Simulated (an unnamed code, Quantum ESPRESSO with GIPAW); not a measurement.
# AlPO4: NMR parameters from first principles

The task is to compute the NMR parameters of AlPO4 site by site.

Method: DFT, PBEsol, plane-wave PAW (pslibrary 1.0.0 recipes), scalar-relativistic, GIPAW; a patched development version of the program, in Quantum ESPRESSO with GIPAW 8.0dev (patched build).

The database entry behind the starting cell lists a temperature of 593 K, so it need not match the best structure at ambient conditions.

**1. The structure**

Symmetry: P6_3mc, No. 186, hexagonal system. Conventional cell: a = 5.098 Å, b = 5.098 Å, c = 8.344 Å, α = 90.00°, β = 90.00°, γ = 120.00°. Nearest to P lie 4 O at 1.48 Å. Nearest to Al lie 4 O at 1.64 Å. O has 1 P at 1.48 Å and 1 Al at 1.64 Å nearest. Nearest to O lie 1 P at 1.48 Å and 1 Al at 1.64 Å. Farther neighbours and most contacts between anions are not listed.

The cell is an entry of the Crystallography Open Database; it need not be the form that is stable at ambient conditions. A first single point, before any relaxation, gave a pressure of 22.0 GPa: the cell is smaller than this functional's rest cell, or its bonds as refined are short, so it may be a high-pressure form.

This structure had its atoms relaxed beforehand (DFT, PBEsol, plane-wave PAW, default files (PAW set soft_2), scalar-relativistic, the unnamed code), starting from the database entry, since shieldings follow bond lengths closely.

**2. Self-consistent run**

The shielding is a linear response of the occupied states, which this run provides. It is converged far beyond what an energy needs, since the response uses the wavefunctions themselves. No empty states are asked for: the response is solved without them. The mesh has a spacing of 0.48 Å⁻¹ at most. The PAW files were made with ld1.x from the pslibrary 1.0.0 recipes, with GIPAW reconstruction switched on.

scf.in

```
&control
  calculation = 'scf'
  prefix = 'x'
  outdir = './tmp/'
  pseudo_dir = './'
/
&system
  ibrav = 0
  nat = 12
  ntyp = 3
  ecutwfc = 55
  ecutrho = 330
  nbnd = 32
/
&electrons
  conv_thr = 1.0d-10
  mixing_beta = 0.7
  electron_maxstep = 100
/
ATOMIC_SPECIES
  P 30.974 P.pbesol-n-kjpaw_psl.1.0.0-gipaw.UPF
  Al 26.982 Al.pbesol-n-kjpaw_psl.1.0.0-gipaw.UPF
  O 15.999 O.pbesol-n-kjpaw_psl.1.0.0-gipaw.UPF
CELL_PARAMETERS angstrom
  5.09760000 0.00000000 0.00000000
  -2.54880000 4.41465110 0.00000000
  0.00000000 0.00000000 8.34410000
ATOMIC_POSITIONS crystal
  P 0.66666667 0.33333333 0.93685458
  P 0.33333333 0.66666667 0.43685458
  Al 0.66666667 0.33333333 0.56230403
  Al 0.33333333 0.66666667 0.06230403
  O 0.49147326 0.98294653 0.49613580
  O 0.98294653 0.49147326 0.99613580
  O 0.49147326 0.50852674 0.49613580
  O 0.50852674 0.01705347 0.99613580
  O 0.01705347 0.50852674 0.49613580
  O 0.50852674 0.49147326 0.99613580
  O 0.66666667 0.33333333 0.75923400
  O 0.33333333 0.66666667 0.25923400
K_POINTS automatic
  3 3 2 0 0 0
```

Launch:

```console
mpirun -np 4 pw.x -nk 4 -in scf.in > scf.out
```

What it wrote:

```text
using ibrav=0 with symmetry is DISCOURAGED, use correct ibrav instead

     bravais-lattice index     =            0
     lattice parameter (alat)  =       9.6331  a.u.
     unit-cell volume          =    1267.1798 (a.u.)^3
     number of atoms/cell      =           12
     number of atomic types    =            3
     number of electrons       =        64.00
     number of Kohn-Sham states=           32
     kinetic-energy cutoff     =      55.0000  Ry
     charge density cutoff     =     330.0000  Ry
     scf convergence threshold =      1.0E-10
     mixing beta               =       0.7000
     number of iterations used =            8  plain     mixing
     Exchange-correlation= SLA-PW-PSX-PSC
                           (   1   4  10   8   0   0   0)
[...]
P                 5.00    30.97400     P ( 1.00)
     Al                3.00    26.98200     Al( 1.00)
     O                 6.00    15.99900     O ( 1.00)

     12 Sym. Ops. (no inversion) found ( 6 have fractional translation)
[...]
number of k points=     6
[...]
Dense  grid:   128389 G-vectors     FFT dimensions: (  60,  60,  96)

     Smooth grid:    69783 G-vectors     FFT dimensions: (  45,  45,  80)

     Check: negative core charge=   -0.000003

     Initial potential from superposition of free atoms

     starting charge      63.9953, renormalised to      64.0000
     Starting wfcs are   48 randomized atomic wfcs

     Self-consistent Calculation

     iteration #  1     ecut=    55.00 Ry     beta= 0.70
     Davidson diagonalization with overlap
     ethr =  1.00E-02,  avg # of iterations =  2.0

     total energy              =    -513.23301712 Ry
     estimated scf accuracy    <       4.12141183 Ry

     iteration #  2     ecut=    55.00 Ry     beta= 0.70
     Davidson diagonalization with overlap
     ethr =  6.44E-03,  avg # of iterations =  6.2

     total energy              =    -515.72250972 Ry
     estimated scf accuracy    <       1.35252645 Ry

     iteration #  3     ecut=    55.00 Ry     beta= 0.70
     Davidson diagonalization with overlap
     ethr =  2.11E-03,  avg # of iterations =  3.7

     total energy              =    -515.78765213 Ry
     estimated scf accuracy    <       0.43247775 Ry

[...]
total energy              =    -516.08415195 Ry
[...]
iteration # 35     ecut=    55.00 Ry     beta= 0.70
     Davidson diagonalization with overlap
     ethr =  1.21E-12,  avg # of iterations =  3.0

     total energy              =    -516.08415195 Ry
     estimated scf accuracy    <          3.9E-10 Ry

     iteration # 36     ecut=    55.00 Ry     beta= 0.70
     Davidson diagonalization with overlap
     ethr =  6.09E-13,  avg # of iterations =  6.3

     End of self-consistent calculation
     [one-electron energies left out]

!    total energy              =    -516.08415195 Ry
     total all-electron energy =     -3536.739369 Ry
     estimated scf accuracy    <          8.8E-11 Ry

     The total energy is the sum of the following terms:
     one-electron contribution =    -237.89216556 Ry
     hartree contribution      =     150.18578479 Ry
     xc contribution           =     -75.24537919 Ry
     ewald contribution        =    -130.60905828 Ry
     one-center paw contrib.   =    -222.52333370 Ry

     convergence has been achieved in  36 iterations
[...]
JOB DONE.
```

Wall time 1.9 min (4 MPI ranks of Arm Neoverse V1, shared host); peak memory 1.1 GiB.

It converged in 36 cycles to an estimated accuracy of 9e-11 Ry, on 6 irreducible k-points.

**3. Magnetic response**

A uniform field breaks periodicity, so gipaw.x applies it as a wave of small q and takes the limit. It solves for the first-order states, builds the induced current and gets the field at each nucleus by Biot–Savart; the PAW spheres add what the smooth waves miss near the nuclei. pawproj makes the reconstruction use the PAW data sets' own projectors.

nmr.in

```
&inputgipaw
  job = 'nmr'
  prefix = 'x'
  tmp_dir = './tmp/'
  restart_mode = 'from_scratch'
  verbosity = 'low'
  q_gipaw = 0.01
  spline_ps = .true.
  conv_threshold = 1.0d-14
  use_nmr_macroscopic_shape = .true.
  pawproj(1) = .true.
  pawproj(2) = .true.
  pawproj(3) = .true.
/
```

Launch:

```console
mpirun -np 4 gipaw.x -nk 2 -in nmr.in > nmr.out
```

What it wrote:

```text
[banner, memory and clock lines left out]
[a note of our patched build left out]

     Parallelizing q-star over 1 images

     IMPORTANT: XC functional enforced from input :
     Exchange-correlation= PBESOL
                           (   1   4  10   8   0   0   0)
     Any further DFT definition will be discarded
     Please, verify this is what you really want

     Check: negative core charge=   -0.000003
[...]
WARNING: some symmetry operations do not permute x, y and z, so the susceptibility and the shape term are
     wrong: all shieldings move alike (in wurtzite BN nosym gave 13 and 6 ppm more at 3 and 6 points an axis).
     Run pw.x with nosym, and raise the mesh until the susceptibility stays

     alpha_pv=     41.9455 eV

     spline_ps is .false., expect some extrapolation errors

     q-space interpolation up to    66.00 Rydberg

     GIPAW job: nmr
     NMR macroscopic correction: yes
             0.6667          0.0000          0.0000
             0.0000          0.6667          0.0000
             0.0000          0.0000          0.6667
[...]
Computing the magnetic susceptibility     isolve=0    ethr=  0.1000E-13
     Starting from scratch
     k-point #    1 of     3      pool #  1    cpu time:       2.1
[...]
End of magnetic susceptibility calculation

     f-sum rule (1st term):
           -60.4570          0.0000          0.0000
             0.0000        -60.4570         -0.0000
             0.0000          0.0000        -60.4131

     f-sum rule (2nd term):
            -1.4836          0.0000          0.0000
             0.0000         -1.4836         -0.0000
             0.0000          0.0000         -1.4828

     f-sum rule (should be   -61.8926):
           -61.9406          0.0000          0.0000
             0.0000        -61.9406         -0.0000
             0.0000          0.0000        -61.8959

[... susceptibilities left out ...]
     Contributions to the NMR chemical shifts: -------------------------------

     Macroscopic shape contribution in ppm:                    5.00
             6.0777          0.0000         -0.0000
             0.0000          6.0777         -0.0000
            -0.0000          0.0000          2.8365

     Core contribution in ppm:

     Atom  1  P   pos: (  0.500000  0.288675  1.533508)  core sigma:         907.87
     Atom  2  P   pos: ( -0.000000  0.577350  0.715073)  core sigma:         907.87
     Atom  3  Al  pos: (  0.500000  0.288675  0.920418)  core sigma:         765.91
     Atom  4  Al  pos: ( -0.000000  0.577350  0.101983)  core sigma:         765.91
     Atom  5  O   pos: ( -0.000000  0.851257  0.812109)  core sigma:         270.50
     Atom  6  O   pos: (  0.737210  0.425628  1.630543)  core sigma:         270.50
     Atom  7  O   pos: (  0.237210  0.440397  0.812109)  core sigma:         270.50
     Atom  8  O   pos: (  0.500000  0.014769  1.630543)  core sigma:         270.50
     Atom  9  O   pos: ( -0.237210  0.440397  0.812109)  core sigma:         270.50
     Atom 10  O   pos: (  0.262790  0.425628  1.630543)  core sigma:         270.50
     Atom 11  O   pos: (  0.500000  0.288675  1.242766)  core sigma:         270.50
     Atom 12  O   pos: ( -0.000000  0.577350  0.424332)  core sigma:         270.50

     Bare contribution in ppm:

     Atom  1  P   pos: (  0.500000  0.288675  1.533508)  bare sigma:         -37.24
[...]
Atom  2  P   pos: ( -0.000000  0.577350  0.715073)  bare sigma:         -37.24
[...]
Atom  3  Al  pos: (  0.500000  0.288675  0.920418)  bare sigma:         -16.85
[...]
Atom  4  Al  pos: ( -0.000000  0.577350  0.101983)  bare sigma:         -16.85
[...]
Atom  5  O   pos: ( -0.000000  0.851257  0.812109)  bare sigma:          59.92
[...]
Atom  6  O   pos: (  0.737210  0.425628  1.630543)  bare sigma:          59.92
[...]
Atom  7  O   pos: (  0.237210  0.440397  0.812109)  bare sigma:          59.92
[...]
Atom  8  O   pos: (  0.500000  0.014769  1.630543)  bare sigma:          59.92
[...]
Atom  9  O   pos: ( -0.237210  0.440397  0.812109)  bare sigma:          59.92
[...]
Atom 10  O   pos: (  0.262790  0.425628  1.630543)  bare sigma:          59.92
[...]
Atom 11  O   pos: (  0.500000  0.288675  1.242766)  bare sigma:          59.72
[...]
Atom 12  O   pos: ( -0.000000  0.577350  0.424332)  bare sigma:          59.72
[...]
Diamagnetic contribution in ppm:

     Atom  1  P   pos: (  0.500000  0.288675  1.533508)  dia sigma:          -1.79
[...]
Atom  2  P   pos: ( -0.000000  0.577350  0.715073)  dia sigma:          -1.79
[...]
Atom  3  Al  pos: (  0.500000  0.288675  0.920418)  dia sigma:           2.93
[...]
Atom  4  Al  pos: ( -0.000000  0.577350  0.101983)  dia sigma:           2.93
[...]
Atom  5  O   pos: ( -0.000000  0.851257  0.812109)  dia sigma:          18.93
[...]
Atom  6  O   pos: (  0.737210  0.425628  1.630543)  dia sigma:          18.93
[...]
Paramagnetic contribution in ppm:

     Atom  1  P   pos: (  0.500000  0.288675  1.533508)  para sigma:        -547.67
[...]
Atom  2  P   pos: ( -0.000000  0.577350  0.715073)  para sigma:        -547.67
[...]
Atom  3  Al  pos: (  0.500000  0.288675  0.920418)  para sigma:        -242.80
[...]
Atom  4  Al  pos: ( -0.000000  0.577350  0.101983)  para sigma:        -242.80
[...]
Atom  5  O   pos: ( -0.000000  0.851257  0.812109)  para sigma:          57.66
[...]
Atom  6  O   pos: (  0.737210  0.425628  1.630543)  para sigma:          57.66
[...]
Atom  7  O   pos: (  0.237210  0.440397  0.812109)  para sigma:          57.66
[...]
Atom  8  O   pos: (  0.500000  0.014769  1.630543)  para sigma:          57.66
[...]
Atom  9  O   pos: ( -0.237210  0.440397  0.812109)  para sigma:          57.66
[...]
Atom 10  O   pos: (  0.262790  0.425628  1.630543)  para sigma:          57.66
[...]
Atom 11  O   pos: (  0.500000  0.288675  1.242766)  para sigma:          57.52
[...]
Atom 12  O   pos: ( -0.000000  0.577350  0.424332)  para sigma:          57.52
[...]
Paramagnetic US occ-occ contribution in ppm:

     Atom  1  P   pos: (  0.500000  0.288675  1.533508)  para_oo sigma:          -5.54
[...]
Atom  2  P   pos: ( -0.000000  0.577350  0.715073)  para_oo sigma:          -5.54
[...]
Atom  3  Al  pos: (  0.500000  0.288675  0.920418)  para_oo sigma:          -3.01
[...]
Atom  4  Al  pos: ( -0.000000  0.577350  0.101983)  para_oo sigma:          -3.01
[...]
Atom  5  O   pos: ( -0.000000  0.851257  0.812109)  para_oo sigma:          -3.42
[...]
Atom  6  O   pos: (  0.737210  0.425628  1.630543)  para_oo sigma:          -3.42
[...]
Atom  7  O   pos: (  0.237210  0.440397  0.812109)  para_oo sigma:          -3.42
[...]
Atom  8  O   pos: (  0.500000  0.014769  1.630543)  para_oo sigma:          -3.42
[...]
Atom  9  O   pos: ( -0.237210  0.440397  0.812109)  para_oo sigma:          -3.42
[...]
Atom 10  O   pos: (  0.262790  0.425628  1.630543)  para_oo sigma:          -3.42
[...]
Atom 11  O   pos: (  0.500000  0.288675  1.242766)  para_oo sigma:          -3.43
[...]
Atom 12  O   pos: ( -0.000000  0.577350  0.424332)  para_oo sigma:          -3.43
[...]
Paramagnetic US L_R Q_R contribution in ppm:

     Atom  1  P   pos: (  0.500000  0.288675  1.533508)  para_lq sigma:          25.41
[...]
Atom  2  P   pos: ( -0.000000  0.577350  0.715073)  para_lq sigma:          25.41
[...]
Atom  3  Al  pos: (  0.500000  0.288675  0.920418)  para_lq sigma:           0.14
[...]
Atom  4  Al  pos: ( -0.000000  0.577350  0.101983)  para_lq sigma:           0.14
[...]
Atom  5  O   pos: ( -0.000000  0.851257  0.812109)  para_lq sigma:        -199.30
[...]
Atom  6  O   pos: (  0.737210  0.425628  1.630543)  para_lq sigma:        -199.30
[...]
Atom  7  O   pos: (  0.237210  0.440397  0.812109)  para_lq sigma:        -199.30
[...]
Atom  8  O   pos: (  0.500000  0.014769  1.630543)  para_lq sigma:        -199.30
[...]
Atom  9  O   pos: ( -0.237210  0.440397  0.812109)  para_lq sigma:        -199.30
[...]
Atom 10  O   pos: (  0.262790  0.425628  1.630543)  para_lq sigma:        -199.30
[...]
Atom 11  O   pos: (  0.500000  0.288675  1.242766)  para_lq sigma:        -199.37
[...]
Atom 12  O   pos: ( -0.000000  0.577350  0.424332)  para_lq sigma:        -199.37
[...]
Total NMR chemical shifts in ppm: ---------------------------------------
     (adopting the Simpson convention for anisotropy and asymmetry)-----------

     Atom  1  P   pos: (  0.500000  0.288675  1.533508)  Total sigma:         346.03
           347.0198          0.0000          0.0000
             0.0000        347.0198         -0.0000
             0.0000         -0.0000        344.0487

     P       1    anisotropy:     -2.97    eta:    0.0000
[...]
Atom  2  P   pos: ( -0.000000  0.577350  0.715073)  Total sigma:         346.03
[... its tensor is left out ...]
     Atom  3  Al  pos: (  0.500000  0.288675  0.920418)  Total sigma:         511.32
           512.1878          0.0000         -0.0000
             0.0000        512.1878          0.0000
            -0.0000          0.0000        509.5762

     Al      3    anisotropy:     -2.61    eta:    0.0000
[...]
Atom  4  Al  pos: ( -0.000000  0.577350  0.101983)  Total sigma:         511.32
[... its tensor is left out ...]
     Atom  5  O   pos: ( -0.000000  0.851257  0.812109)  Total sigma:         209.28
           177.6737         -0.0000         -0.0000
            -0.0000        266.0314         31.5341
            -0.0000         30.3596        184.1471

     O       5    anisotropy:    100.69    eta:    0.0582
[...]
Atom  6  O   pos: (  0.737210  0.425628  1.630543)  Total sigma:         209.28
[... its tensor is left out ...]
     Atom  7  O   pos: (  0.237210  0.440397  0.812109)  Total sigma:         209.28
[... its tensor is left out ...]
     Atom  8  O   pos: (  0.500000  0.014769  1.630543)  Total sigma:         209.28
[... its tensor is left out ...]
     Atom  9  O   pos: ( -0.237210  0.440397  0.812109)  Total sigma:         209.28
[... its tensor is left out ...]
     Atom 10  O   pos: (  0.262790  0.425628  1.630543)  Total sigma:         209.28
[... its tensor is left out ...]
     Atom 11  O   pos: (  0.500000  0.288675  1.242766)  Total sigma:         208.87
           178.2558          0.0000         -0.0000
             0.0000        178.2558          0.0000
            -0.0000          0.0000        270.0881

     O      11    anisotropy:     91.83    eta:    0.0000
[...]
Atom 12  O   pos: ( -0.000000  0.577350  0.424332)  Total sigma:         208.87
[... its tensor is left out ...]
```

The job ended after 6.7 min (4 MPI ranks; peak memory 0.8 GiB).

The f-sum rule is met to 0.048 of 61.9 (0.08 %). Converged shieldings require that this miss be small, but a small miss does not prove them. gipaw.x warns that with these symmetry operations the susceptibility and the shape term are unreliable; the other terms are not touched.

From the symmetric part of each tensor, with principal values σ11 ≤ σ22 ≤ σ33: σ_iso is their mean, the span is σ33 − σ11 and the skew 3(σ_iso − σ22)/span. (gipaw.x prints an anisotropy in another convention.)

```tsv
site	atom no.	atoms in cell	σ_iso (ppm)	span (ppm)	skew
P	1	2	341.0	0.3	-
Al	3	2	506.3	0.6	1.00
O(1)	5	6	204.3	100.1	0.98
O(2)	11	2	203.9	95.1	1.00
```

The printed totals hold a macroscopic shape term of 5.0 ppm, which is taken off the shieldings here and below (some reference lines add a sphere's term back, as they say). It is the term of a spherical sample, from the valence susceptibility, a rough estimate, since the susceptibility converges slowly and lacks part of the PAW terms, above all in hexagonal and trigonal cells. Differences within the crystal don't depend on it, but shieldings of different compounds can't be compared to better than a few ppm without it.

An axis of order three or more runs through P, Al and O(2), so two principal values coincide and the skew is ±1. In this run the largest span is that of O(1) (site symmetry m), with principal values 170.6, 171.6 and 270.7 ppm.

How the isotropic values are made up (ppm). The core part is that of the free atom's core; bare is the current of the smooth valence states; the last two are what the PAW spheres add to the diamagnetic and the paramagnetic current:

```tsv
site	core	bare	reconstruction, dia	reconstruction, para
P	907.9	-37.2	-1.8	-527.8
Al	765.9	-16.9	2.9	-245.7
O(1)	270.5	59.9	18.9	-145.1
O(2)	270.5	59.7	18.9	-145.3
```

(Continued in part 2 of 2.)

[Banner, clock, file and message-heading lines were taken out of the pw.x and gipaw.x logs.]

[Logs are printed without paths, hosts, clocks, repeated set-up lines and the standing remarks that a program may print on its own settings, such as how far it seeks lower states.]

[Hosts, paths, dates, database ids (printed as entryN), source tags and the programs' standing remarks are cut or masked in the printed files.]

[Where no reference line passes its bar on scatter, no shift is given, so a measured shift of this compound may stand uncompared.]
